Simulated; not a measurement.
**CrPbO4 (Crocoite): spin-orbit coupling beyond the local functionals**

How far does spin-orbit coupling move the gap of CrPbO4 (Crocoite)?

Main program and level: unnamed code; density functionals with and without spin-orbit coupling, plane waves, PAW.

**The experiments to reproduce.**

- Gap 2.3 eV: direct gap from Urbach-type edge fit; optical absorption; 300 K; bulk crystal (20 um platelet cleaved from natural crystal) (“Effects of high-pressure on the structural, vibrational, and electronic properties of monazite-type PbCrO4”, 2011, arxiv:1111.3765).

Most raw output is cut from this account.

In doubt: the elements are of a kind flagged for part-filled d or f shells, though by formal charges that shell is empty here, so the flag may not apply.

**1. The structure**

The structure is monoclinic, space group P2_1/c (No. 14). The conventional cell has a = 6.790 Å, b = 7.430 Å, c = 8.718 Å, α = 90.00°, β = 127.10°, γ = 90.00°. Nearest to Cr lie 4 O at 1.63 to 1.66 Å. Nearest to Pb lie 6 O at 2.46 to 2.73 Å. Nearest to O lie 1 Cr at 1.66 Å and 2 Pb at 2.46 to 2.54 Å. O has 1 Cr at 1.64 Å and 1 Pb at 2.47 Å nearest. O has 1 Cr at 1.64 Å and 1 Pb at 2.53 Å nearest. Nearest to O lie 1 Cr at 1.63 Å and 2 Pb at 2.56 to 2.73 Å. Farther neighbours and most contacts between anions are not listed.

Geometry: measured cell, ions relaxed with LDA. The runs that relaxed it are not among those shown. Spin-orbit coupling is left out unless a step names it. The default PAW set here is soft_2. Its files were made with PBE.

**2. HSE06, 2×2×2 mesh**

This step: DFT, HSE06, plane waves, PAW.

The input, input.yaml:

```yaml
crystal:
  lattice:
    - [6.79, 0.0, 0.0]
    - [0.0, 7.43, 0.0]
    - [-5.2586571924, 0.0, 6.9533725059]
  atoms:
    - { symbol: Cr, position: [0.6827455781, 0.1648256637, 0.7987421291] }
    - { symbol: Cr, position: [0.3172544219, 0.6648256637, 0.7012578709] }
    - { symbol: Cr, position: [0.3172544219, 0.8351743363, 0.2012578709] }
    - { symbol: Cr, position: [0.6827455781, 0.3351743363, 0.2987421291] }
    - { symbol: Pb, position: [0.1871410961, 0.1341125341, 0.7842370291] }
    - { symbol: Pb, position: [0.8128589039, 0.6341125341, 0.7157629709] }
    - { symbol: Pb, position: [0.8128589039, 0.8658874659, 0.2157629709] }
    - { symbol: Pb, position: [0.1871410961, 0.3658874659, 0.2842370291] }
    - { symbol: O, position: [0.6494316439, 0.0945511798, 0.9623487129] }
    - { symbol: O, position: [0.3505683561, 0.5945511798, 0.5376512871] }
    - { symbol: O, position: [0.3505683561, 0.9054488202, 0.0376512871] }
    - { symbol: O, position: [0.6494316439, 0.4054488202, 0.4623487129] }
    - { symbol: O, position: [0.8549356126, 0.3467126587, 0.8754310506] }
    - { symbol: O, position: [0.1450643874, 0.8467126587, 0.6245689494] }
    - { symbol: O, position: [0.1450643874, 0.6532873413, 0.1245689494] }
    - { symbol: O, position: [0.8549356126, 0.1532873413, 0.3754310506] }
    - { symbol: O, position: [0.1828208078, 0.5129152685, 0.7454805302] }
    - { symbol: O, position: [0.8171791922, 1.0129152685, 0.7545194698] }
    - { symbol: O, position: [0.8171791922, 0.4870847315, 0.2545194698] }
    - { symbol: O, position: [0.1828208078, -0.0129152685, 0.2454805302] }
    - { symbol: O, position: [0.4038137271, 0.2105375638, 0.6106746281] }
    - { symbol: O, position: [0.5961862729, 0.7105375638, 0.8893253719] }
    - { symbol: O, position: [0.5961862729, 0.7894624362, 0.3893253719] }
    - { symbol: O, position: [0.4038137271, 0.2894624362, 0.1106746281] }
kpoints:
  mp_grid: { grid: [2, 2, 2] }
  band_path:
    path:
      - [0.0, 0.0, 0.0]
      - [0.0, 0.5, 0.0]
      - [0.0, 0.5, 0.5]
      - [0.0, 0.0, 0.5]
      - [-0.5, 0.0, 0.5]
      - [-0.5, 0.5, 0.5]
      - [-0.5, 0.5, 0.0]
      - [-0.5, 0.0, 0.0]
      - [-0.5, 0.0, 0.25]
    npoints: 1
hamiltonian:
  xc: hse06
scf:
  occupations: { method: fixed }
  n_extra_bands: 12
output:
  eigenvalues: true
```

Command:

```bash
$ dft run input.yaml --threads 24 --pin off --max-ram 82944MiB --backend cuda --events-out ev --progress --plain --runs-dir out --devices 1 --max-vram 78GiB
```

Wall time 16 s (1 × NVIDIA GB200 (shared by 2 runs) with 24 threads of Arm Neoverse V2, shared host); peak memory 1.9 GiB.

Numbers from this step:

- gap: 2.767 eV
- valence top at: k = (-0.500, 0.000, 0.250)
- conduction bottom at: Y_2
- least direct gap: 2.853 eV
- exact-exchange fraction: 0.25

The gap is indirect, with the least direct gap 0.09 eV higher.

**3. HSE06+SOC, 2×2×2 mesh**

Spin-orbit coupling can split or shift the edges; a non-collinear run measures by how much.

This step: DFT, HSE06 with spin-orbit coupling, plane waves, PAW.

input.yaml: that of step 2 with these lines changed.

```diff
@@ -48,3 +48,6 @@
   occupations: { method: fixed }
-  n_extra_bands: 12
+  n_extra_bands: 24
+magnetization:
+  noncollinear: true
+  spin_orbit: true
 output:
```

Wall time 50 s (1 × NVIDIA GB200 (shared by 2 runs) with 24 threads); peak memory 4.4 GiB.

Numbers from this step:

| Item | Value |
| --- | --- |
| gap | 2.684 eV |
| valence top at | k = (-0.500, 0.000, 0.250) |
| conduction bottom at | Y_2 |
| least direct gap | 2.768 eV |
| exact-exchange fraction | 0.25 |

The gap stands −0.08 eV against HSE06.

**4. Together**

Times are wall times on 1 × NVIDIA GB200 (shared by 2 runs) with 24 threads of Arm Neoverse V2, shared host, good to a factor of about two.

```csv
level,gap (eV),with coupling (eV),change (eV),time,with coupling
HSE06,2.77,2.68,−0.08,16 s,50 s
```

**5. What came out**

| Item | Value |
| --- | --- |
| HSE06 | 2.77 eV |
| HSE06+SOC | 2.68 eV |

In words: Spin-orbit coupling changes the gap by −0.08 eV and the least direct gap by −0.08 eV. Against experiment, by HSE06+SOC: the direct gap of 2.77 eV lies +0.47 eV from the measured 2.3 eV (direct, 300 K, 2011). An exciton line or allowed optical edge lies below the quasiparticle gap by the binding energy; a forbidden edge can push the onset above it. The lattice is static and excitons are left out. The runs have no spin polarisation. For a closed low-spin shell that is the natural state; where a d or f shell is open it is a constraint, and the gap is then not the crystal's own.

[Paths, hosts, dates, memory and timing lines, banners, echoed tables and standing remarks are left out of the program output.]

[Logs are printed without paths, hosts, clocks, repeated set-up lines and the standing remarks that a program may print on its own settings, such as how far it seeks lower states.]

[Runs of the session that timed out or met a known fault of the program may be left out.]

[Cells called generated may have been cut or substituted from an entry of the Crystallography Open Database or the Materials Project.]

[Hosts, paths, dates, database ids (printed as entryN), source tags and the programs' standing remarks are cut or masked in the printed files.]
